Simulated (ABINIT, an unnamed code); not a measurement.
# TePb (Fm-3m): G0W0 with ABINIT, start to end, part 2 of 3

How does a plane-wave GW calculation on TePb (Fm-3m) run from the first input to the gap?

ABINIT 10.8.3; PBE and many-body steps on it, plane waves. Known limits of the many-body steps: not at the basis limit; model gap, bands may invert with spin-orbit coupling; mesh may overstate the screening; no spin-orbit coupling; coarse k mesh.

So far. Step 2 (Ground state): The gap is direct, at (0.500, 0.000, 0.000).

### 3. Bands along the symmetry lines

Level of this step: DFT, PBE, plane waves, norm-conserving pseudopotentials (ABINIT).

The cheap functional maps the bands first; the places of the edges decide which points the dearer methods must see.

Contents of run.abi:

```
acell 3*1.0 Angstrom
rprim 
  -0.000000000000 3.231000000000 3.231000000000
  3.231000000000 0.000000000000 3.231000000000
  3.231000000000 3.231000000000 0.000000000000
ntypat 2
znucl 52 82
natom 2
typat 1 2
xred 
  0.500000000000 0.500000000000 0.500000000000
  0.000000000000 0.000000000000 0.000000000000
pp_dirpath "pseudos"
pseudos "Te.upf, Pb.upf"
ecut 39
iscf -2
irdden 1
kptopt 0
nkpt 50
kpt 
  0.00000000 0.00000000 0.00000000
  0.06250000 0.00000000 0.06250000
  0.12500000 0.00000000 0.12500000
  0.18750000 0.00000000 0.18750000
  0.25000000 0.00000000 0.25000000
  0.31250000 0.00000000 0.31250000
  0.37500000 0.00000000 0.37500000
  0.43750000 0.00000000 0.43750000
  0.50000000 0.00000000 0.50000000
  0.51562500 0.03125000 0.51562500
  0.53125000 0.06250000 0.53125000
  0.54687500 0.09375000 0.54687500
  0.56250000 0.12500000 0.56250000
  0.57812500 0.15625000 0.57812500
  0.59375000 0.18750000 0.59375000
  0.60937500 0.21875000 0.60937500
  0.62500000 0.25000000 0.62500000
  0.37500000 0.37500000 0.75000000
  0.32812500 0.32812500 0.65625000
  0.28125000 0.28125000 0.56250000
  0.23437500 0.23437500 0.46875000
  0.18750000 0.18750000 0.37500000
  0.14062500 0.14062500 0.28125000
  0.09375000 0.09375000 0.18750000
  0.04687500 0.04687500 0.09375000
  0.00000000 0.00000000 0.00000000
  0.06250000 0.06250000 0.06250000
  0.12500000 0.12500000 0.12500000
  0.18750000 0.18750000 0.18750000
  0.25000000 0.25000000 0.25000000
  0.31250000 0.31250000 0.31250000
  0.37500000 0.37500000 0.37500000
  0.43750000 0.43750000 0.43750000
  0.50000000 0.50000000 0.50000000
  0.50000000 0.46875000 0.53125000
  0.50000000 0.43750000 0.56250000
  0.50000000 0.40625000 0.59375000
  0.50000000 0.37500000 0.62500000
  0.50000000 0.34375000 0.65625000
  0.50000000 0.31250000 0.68750000
  0.50000000 0.28125000 0.71875000
  0.50000000 0.25000000 0.75000000
  0.50000000 0.21875000 0.71875000
  0.50000000 0.18750000 0.68750000
  0.50000000 0.15625000 0.65625000
  0.50000000 0.12500000 0.62500000
  0.50000000 0.09375000 0.59375000
  0.50000000 0.06250000 0.56250000
  0.50000000 0.03125000 0.53125000
  0.50000000 0.00000000 0.50000000
istwfk *1
nband 30
nbdbuf 2
tolwfr 1e-08
nstep 40
prtwf 0
prtvol 0
indata_prefix "in"
outdata_prefix "out"
tmpdata_prefix "tmp"
```

On the command line:

```
$ OMP_NUM_THREADS=1 mpirun -n 8 abinit run.abi > log
```

Numbers of over 12 decimals in the logs are rounded to 6 here.

Log:

```text
.Version 10.8.3 of ABINIT. v10.8.2 released Aug 2026.

 Symmetries : space group Fm -3 m (#225); Bravais cF (face-center cubic)
[... echo of the input left out ...]
== DATASET  1 ==================================================================
-   mpi_nproc: 8, omp_nthreads: 1 (-1 if OMP is not activated)

--- !DatasetInfo
iteration_state: {dtset: 1, }
dimensions: {natom: 2, nkpt: 50, mband: 30, nsppol: 1, nspinor: 1, nspden: 1, mpw: 5346, }
cutoff_energies: {ecut:  39.0, pawecutdg:  -1.0, }
electrons: {nelect:   4.60000000E+01, charge:   0.00000000E+00, occopt:   1.00000000E+00, tsmear:   1.00000000E-02, }

 Real(R)+Recip(G) space primitive vectors, cartesian coordinates (Bohr,Bohr^-1):
 R(1)=  0.0000000  6.1057051  6.1057051  G(1)= -0.0818906  0.0818906  0.0818906
 R(2)=  6.1057051  0.0000000  6.1057051  G(2)=  0.0818906 -0.0818906  0.0818906
 R(3)=  6.1057051  6.1057051  0.0000000  G(3)=  0.0818906  0.0818906 -0.0818906
 Unit cell volume ucvol=  4.5523692E+02 bohr^3
 Angles (23,13,12)=  6.00000000E+01  6.00000000E+01  6.00000000E+01 degrees

 getcut: wavevector=  0.0000  0.0000  0.0000  ngfft=  50  50  50
         ecut(hartree)=     39.000   => boxcut(ratio)=   2.06061

--- Pseudopotential description ------------------------------------------------
- Te Generated using ONCVPSP code by D. R. Hamann
- 52.00000  24.00000  220131                  znucl, zion, pspdat
12 -101130 3 -1 1294                          pspcod,pspxc,lmax,lloc,mmax
     nproj     2     2     2     2
  pspatm : epsatm=   28.89495404
         --- l  ekb(1:nproj) -->
             0    9.158100   -0.350391
             1    3.254928   -0.666646
             2   -3.247931   -0.911641
[...]
pspatm: atomic psp has been read  and splines computed

- Pb Generated using ONCVPSP code by D. R. Hamann
- 82.00000  22.00000  220131                  znucl, zion, pspdat
12 -101130 3 -1 1692                          pspcod,pspxc,lmax,lloc,mmax
     nproj     2     2     2     1
  pspatm : epsatm=   27.21822286
         --- l  ekb(1:nproj) -->
[...]
3    9.337611
 pspatm: atomic psp has been read  and splines computed

--------------------------------------------------------------------------------

================================================================================
 prteigrs : about to open file out_EIG
 Non-SCF case, kpt    1 (  0.00000  0.00000  0.00000), residuals and eigenvalues=
  6.48E-09  9.54E-09  2.45E-09  2.46E-09  3.20E-09  1.63E-09  3.22E-09  7.98E-09
  1.41E-09  1.98E-09  3.06E-09  8.02E-09  8.71E-09  2.05E-09  5.22E-09  1.61E-09
  2.10E-09  2.48E-09  6.54E-09  6.72E-09  2.81E-09  4.07E-09  5.17E-09  8.13E-09
  9.46E-09  2.94E-09  4.43E-09  3.19E-09  9.13E-09  9.68E-06
 -5.5753E+00 -4.8660E+00 -3.7382E+00 -3.7382E+00 -3.7382E+00 -2.7230E+00
 -2.7230E+00 -2.7230E+00 -1.0629E+00 -1.0629E+00 -1.0627E+00 -1.0627E+00
[...]
Non-SCF case, kpt    2 (  0.06250  0.00000  0.06250), residuals and eigenvalues=
[...]
Non-SCF case, kpt    3 (  0.12500  0.00000  0.12500), residuals and eigenvalues=
[...]
Non-SCF case, kpt   49 (  0.50000  0.03125  0.53125), residuals and eigenvalues=
[...]
Non-SCF case, kpt   50 (  0.50000  0.00000  0.50000), residuals and eigenvalues=
[...]
--- !ResultsGS
iteration_state: {dtset: 1, }
comment   : Summary of ground state results
lattice_vectors:
- [ -0.0000000,   6.1057051,   6.1057051, ]
- [  6.1057051,   0.0000000,   6.1057051, ]
- [  6.1057051,   6.1057051,   0.0000000, ]
lattice_lengths: [   8.63477,    8.63477,    8.63477, ]
lattice_angles: [ 60.000,  60.000,  60.000, ] # degrees, (23, 13, 12)
lattice_volume:   4.5523692E+02
convergence: {deltae:  0.000E+00, res2:  0.000E+00, residm:  9.944E-09, diffor:  0.000E+00, }
etotal    :  -4.90302971E+02
entropy   :   0.00000000E+00
fermie    :   2.65657788E-01
cartesian_stress_tensor: null
pressure_GPa: null
xred      :
- [  5.0000E-01,   5.0000E-01,   5.0000E-01, Te]
- [  0.0000E+00,   0.0000E+00,   0.0000E+00, Pb]
cartesian_forces: null
force_length_stats: {min: null, max: null, mean: null, }

 Integrated electronic density in atomic spheres:
 ------------------------------------------------
 Atom  Sphere_radius  Integrated_density
[...]
================================================================================

 ----iterations are completed or convergence reached----

 Mean square residual over all n,k,spin=   49.649E-10; max=  99.437E-10
 reduced coordinates (array xred) for    2 atoms
       0.500000000000      0.500000000000      0.500000000000
       0.000000000000      0.000000000000      0.000000000000

 cartesian coordinates (angstrom) at end:
    1      3.231000     3.231000     3.231000
    2      0.000000     0.000000     0.000000
 length scales=  1.889726125908  1.889726125908  1.889726125908 bohr
              =  1.000000000000  1.000000000000  1.000000000000 angstroms
 prteigrs : about to open file out_EIG
 Eigenvalues (hartree) for nkpt=  50  k points:
 kpt#   1, nband= 30, wtk=  1.00000, kpt=  0.0000  0.0000  0.0000 (reduced coord)
[...]
kpt#   2, nband= 30, wtk=  1.00000, kpt=  0.0625  0.0000  0.0625 (reduced coord)
[...]
kpt#   3, nband= 30, wtk=  1.00000, kpt=  0.1250  0.0000  0.1250 (reduced coord)
[...]
kpt#  49, nband= 30, wtk=  1.00000, kpt=  0.5000  0.0313  0.5313 (reduced coord)
[...]
0.46095    0.46749    0.51096    0.64633    0.66028    0.67330
 kpt#  50, nband= 30, wtk=  1.00000, kpt=  0.5000  0.0000  0.5000 (reduced coord)
[...]
-1.06325   -1.06324   -1.06309   -1.06309   -1.06303   -0.35139   -0.34914   -0.34868
  -0.34784   -0.34784   -0.11435   -0.00237    0.10055    0.16288    0.16288    0.38714
   0.46679    0.46679    0.51198    0.64323    0.66970    0.67129

== END DATASET(S) ==============================================================
================================================================================

 -outvars: echo values of variables after computation  --------
            nband          30
             nkpt          50
          spgroup         225
 [... the other variables as echoed above ...]

 Calculation completed.
```

This step gave:

```
gap                        : 0.7388 eV
k of the valence top       : 0.5, 0.5, 0.5
k of the conduction bottom : 0.5, 0.5, 0.5
least direct gap           : 0.7388 eV
```

The gap is 0.739 eV, as in the run before at this level.

Electronic bands along the path, in eV, zero at the top of the highest filled band:

```tsv
point	band 20	band 21	band 22	band 23	band 24	band 25	band 26	band 27
Γ	-5.60	-1.35	-1.35	-1.35	4.08	4.08	4.08	5.83
halfway	-6.85	-2.15	-2.15	-1.40	2.60	4.08	4.50	4.50
X	-7.29	-4.49	-2.80	-2.80	3.31	5.47	5.47	6.70
halfway	-7.52	-4.40	-2.67	-2.59	3.61	4.91	5.05	6.49
U	-7.96	-4.11	-2.30	-2.08	3.58	3.79	5.14	5.94
jump to K	-7.96	-4.11	-2.30	-2.08	3.58	3.79	5.14	5.94
halfway	-7.31	-2.46	-0.76	-0.14	1.34	1.65	4.24	6.13
Γ	-5.60	-1.35	-1.35	-1.35	4.08	4.08	4.08	5.83
halfway	-7.01	-1.18	-1.18	-0.65	2.13	2.46	2.46	5.97
L	-8.58	-0.89	-0.89	0.00	0.74	1.28	1.28	8.39
halfway	-8.32	-2.77	-2.56	-0.46	1.34	3.57	4.03	6.85
W	-7.98	-3.78	-3.78	-0.36	1.68	5.23	5.23	6.86
halfway	-7.66	-4.30	-3.13	-1.85	3.67	3.93	5.79	6.29
X	-7.29	-4.49	-2.80	-2.80	3.31	5.47	5.47	6.70
```

The electronic bands as a text plot (rows in eV, shown from -8.0 to 5.8 only):

```
    5.5 |++        ++++    +     +++++++++++               ++++++
    5.0 |  ++   +++    ++++ ++                          ++++   +
    4.4 |  +++++        +     +++                      +    + +
    3.8 |++   ++++     ++++      ++++++++             +      ++
    3.2 | +       +++++                  +++         +         ++
    2.7 |     ++           +       ++      ++       ++      +
    2.1 |  ++               ++   ++         +++     +      +
    1.5 |    +                +++            +++++++ ++++++
    0.9 |                                      ++++++
    0.4 |
   -0.2 |    *                *****          **************
   -0.8 |  **               *********      **  *****       **
   -1.4 |**** **           ***     ************   ***
   -1.9 |    ***         ***     **                 **       **
   -2.5 |       ***********     *                    **        **
   -3.1 |                   ****                       *     ****
   -3.7 |         *        *                            *****
   -4.3 |          ********                                 *****
   -4.8 |
   -5.4 |*                            **
   -6.0 | ***                      ***  ***
   -6.6 |    *                   **        *
   -7.1 |     *********         *           *                  **
   -7.7 |              ****   **             **           *****
         Γ           X  U|K            Γ         L        W     X
```

### 4. Empty states on the mesh, 4×4×4 mesh, 213 bands

The sums over transitions need many empty states on a uniform mesh; this step solves for them.

Contents of run.abi:

```
acell 3*1.0 Angstrom
rprim 
  -0.000000000000 3.231000000000 3.231000000000
  3.231000000000 0.000000000000 3.231000000000
  3.231000000000 3.231000000000 0.000000000000
ntypat 2
znucl 52 82
natom 2
typat 1 2
xred 
  0.500000000000 0.500000000000 0.500000000000
  0.000000000000 0.000000000000 0.000000000000
pp_dirpath "pseudos"
pseudos "Te.upf, Pb.upf"
ecut 39
ngkpt 4 4 4
nshiftk 1
shiftk 0 0 0
kptopt 1
chksymbreak 0
irdden 1
istwfk *1
nband 213
prtvol 0
optdriver 6
gwr_task "HDIAGO"
paral_kgb 0
occopt 1
indata_prefix "in"
outdata_prefix "out"
tmpdata_prefix "tmp"
```

Log:

```text
[banner, memory and clock lines left out]
.Version 10.8.3 of ABINIT. v10.8.2 released Aug 2026.

 Symmetries : space group Fm -3 m (#225); Bravais cF (face-center cubic)
[... echo of the input left out ...]
== DATASET  1 ==================================================================
-   mpi_nproc: 8, omp_nthreads: 1 (-1 if OMP is not activated)

--- !DatasetInfo
iteration_state: {dtset: 1, }
dimensions: {natom: 2, nkpt: 8, mband: 213, nsppol: 1, nspinor: 1, nspden: 1, mpw: 5346, }
cutoff_energies: {ecut:  39.0, pawecutdg:  -1.0, }
electrons: {nelect:   4.60000000E+01, charge:   0.00000000E+00, occopt:   1.00000000E+00, tsmear:   1.00000000E-02, }

.Using double precision arithmetic; gwpc =  8

- Reading GS density from: in_DEN

--- Pseudopotential description ------------------------------------------------
- Te Generated using ONCVPSP code by D. R. Hamann
- 52.00000  24.00000  220131                  znucl, zion, pspdat
12 -101130 3 -1 1294                          pspcod,pspxc,lmax,lloc,mmax
     nproj     2     2     2     2
  pspatm : epsatm=   28.89495404
         --- l  ekb(1:nproj) -->
             0    9.158100   -0.350391
             1    3.254928   -0.666646
             2   -3.247931   -0.911641
             3  -10.500497   -3.450012
 pspatm: atomic psp has been read  and splines computed

- Pb Generated using ONCVPSP code by D. R. Hamann
- 82.00000  22.00000  220131                  znucl, zion, pspdat
12 -101130 3 -1 1692                          pspcod,pspxc,lmax,lloc,mmax
     nproj     2     2     2     1
  pspatm : epsatm=   27.21822286
         --- l  ekb(1:nproj) -->
             0   15.655587    1.914583
             1    7.187683    1.168328
             2    3.424574    0.432546
             3    9.337611
 pspatm: atomic psp has been read  and splines computed

   2.58120614E+03                                ecore*ucvol(ha*bohr**3)

 Total charge density [el/Bohr^3]
)     Maximum=    4.2346E+00  at reduced coord.    0.4800    0.4800    0.5800
)     Minimum=    2.5660E-03  at reduced coord.    0.2600    0.2400    0.2400
   Integrated=    4.6000E+01

 === KS gaps after direct diagonalization ===
 Direct band gap semiconductor
 Fundamental gap:     0.739 (eV)
   VBM:     7.229 (eV) at k: [ 5.0000E-01,  0.0000E+00,  0.0000E+00]
   CBM:     7.968 (eV) at k: [ 5.0000E-01,  0.0000E+00,  0.0000E+00]
 Direct gap:         0.739 (eV) at k: [ 5.0000E-01,  0.0000E+00,  0.0000E+00]

== END DATASET(S) ==============================================================

 -outvars: echo values of variables after computation  --------
           etotal      0.0000000000E+00
            nband         213
             nkpt           8
          spgroup         225
 [... the other variables as echoed above ...]

 Calculation completed.
```

Numbers from this step:

```
gap                                                           : 0.7389 eV
k of the valence top                                          : 0.5, 0, 0
k of the conduction bottom                                    : 0.5, 0, 0
least direct gap                                              : 0.7389 eV
k points computed                                             : 8
lowest point of the top converged band, above the valence top : 100.0865 eV
```

On this mesh the gap is 0.739 eV.

### 5. Screening, 4×4×4 mesh, 205 bands, screening to 179.6 eV

The RPA dielectric matrix is built and inverted for each q.

This step: RPA screening on PBE, plane waves, norm-conserving pseudopotentials.

Edit run.abi of step 4 so:

```diff
@@ -20,10 +20,11 @@
 chksymbreak 0
-irdden 1
 istwfk *1
-nband 213
-prtvol 0
-optdriver 6
-gwr_task "HDIAGO"
-paral_kgb 0
 occopt 1
+irdwfk 1
+optdriver 3
+nband 205
+ecuteps 6.6
+inclvkb 2
+awtr 1
+symchi 1
 indata_prefix "in"
```

Log:

```text
.Version 10.8.3 of ABINIT. v10.8.2 released Aug 2026.

 Symmetries : space group Fm -3 m (#225); Bravais cF (face-center cubic)
[... echo of the input left out ...]
== DATASET  1 ==================================================================
-   mpi_nproc: 8, omp_nthreads: 1 (-1 if OMP is not activated)

--- !DatasetInfo
iteration_state: {dtset: 1, }
dimensions: {natom: 2, nkpt: 8, mband: 205, nsppol: 1, nspinor: 1, nspden: 1, mpw: 5346, }
cutoff_energies: {ecut:  39.0, pawecutdg:  -1.0, }
electrons: {nelect:   4.60000000E+01, charge:   0.00000000E+00, occopt:   1.00000000E+00, tsmear:   1.00000000E-02, }

 SCREENING: Calculation of the susceptibility and dielectric matrices

 Based on a program developped by R.W. Godby, V. Olevano, G. Onida, and L. Reining.
 Incorporated in ABINIT by V. Olevano, G.-M. Rignanese, and M. Torrent.
.Using double precision arithmetic ; gwpc =  8

[... cell and pseudopotentials left out ...]
--------------------------------------------------------------------------------

 ==== K-mesh for the wavefunctions ====
 Number of points in the irreducible wedge :     8
[... list of points left out ...]
 Together with 48 symmetry operations and time-reversal symmetry
 yields    64 points in the full Brillouin Zone.

 ==== Q-mesh for the screening function ====
 Number of points in the irreducible wedge :     8
[... list of points left out ...]
 Together with 48 symmetry operations and time-reversal symmetry
 yields    64 points in the full Brillouin Zone.

 setmesh: FFT mesh size selected  =    36x   36x   36
          total number of points  =        46656

 vcoul_init : cutoff-mode = AUXILIARY_FUNCTION
 q-points for optical limit:   1
     1)      0.000010    0.000020    0.000030

- screening: taking advantage of time-reversal symmetry
- Maximum band index for partially occupied states nbvw = 23
- Remaining bands to be divided among processors   nbcw = 182
- Number of bands treated by each node ~22

 Number of electrons calculated from density =   46.0000; Expected =   46.0000
 average of density, n =  0.101046
 r_s =    1.3319
 omega_plasma =   30.6631 [eV]

 calculating chi0 at frequencies [eV] :
  1    0.000000E+00    0.000000E+00
  2    0.000000E+00    3.066308E+01

--------------------------------------------------------------------------------
  q-point number  1        q = ( 0.000000, 0.000000, 0.000000) [r.l.u.]
--------------------------------------------------------------------------------
[... chi0 elements left out ...]
 For q-point:  0.000010 0.000020 0.000030
  dielectric constant =  38.5581
  dielectric constant without local fields =  41.2415

  Average fulfillment of the sum rule on Im[epsilon] for q-point    1 :     75.76  [%]
[... wings left out ...]
  q-point number  2        q = ( 0.250000, 0.000000, 0.000000) [r.l.u.]
--------------------------------------------------------------------------------
[... chi0 elements left out ...]
  Average fulfillment of the sum rule on Im[epsilon] for q-point    2 :     84.55  [%]

 [... 6 further q-points ...]
```

Numbers from this step:

```
ε∞ with local fields, on this mesh, along the program's q direction : 38.56
the same without local fields                                       : 41.24
plasma frequency                                                    : 30.66 eV
plane waves in the screening matrix                                 : 339
```

Local fields lower ε∞ by 7 %.

(Continued in part 3 of 3.)

[Paths, hosts, dates, memory and timing lines, banners, echoed tables and standing remarks are left out of the program output.]

[Logs are printed without paths, hosts, clocks, repeated set-up lines and the standing remarks that a program may print on its own settings, such as how far it seeks lower states.]

[Runs of the session that timed out or met a known fault of the program may be left out.]

[Hosts, paths, dates, database ids (printed as entryN), source tags and the programs' standing remarks are cut or masked in the printed files.]

[G0W0 gaps are taken among the corrected bands and points alone; a level outside them can change the order at an edge.]

[Where the unnamed code stands beside ABINIT at settings called matched, ABINIT's density can come from a denser mesh and the files from another edition; pairs whose starting gaps differed by over 0.03 eV were left out, so agreement reads better than it is.]
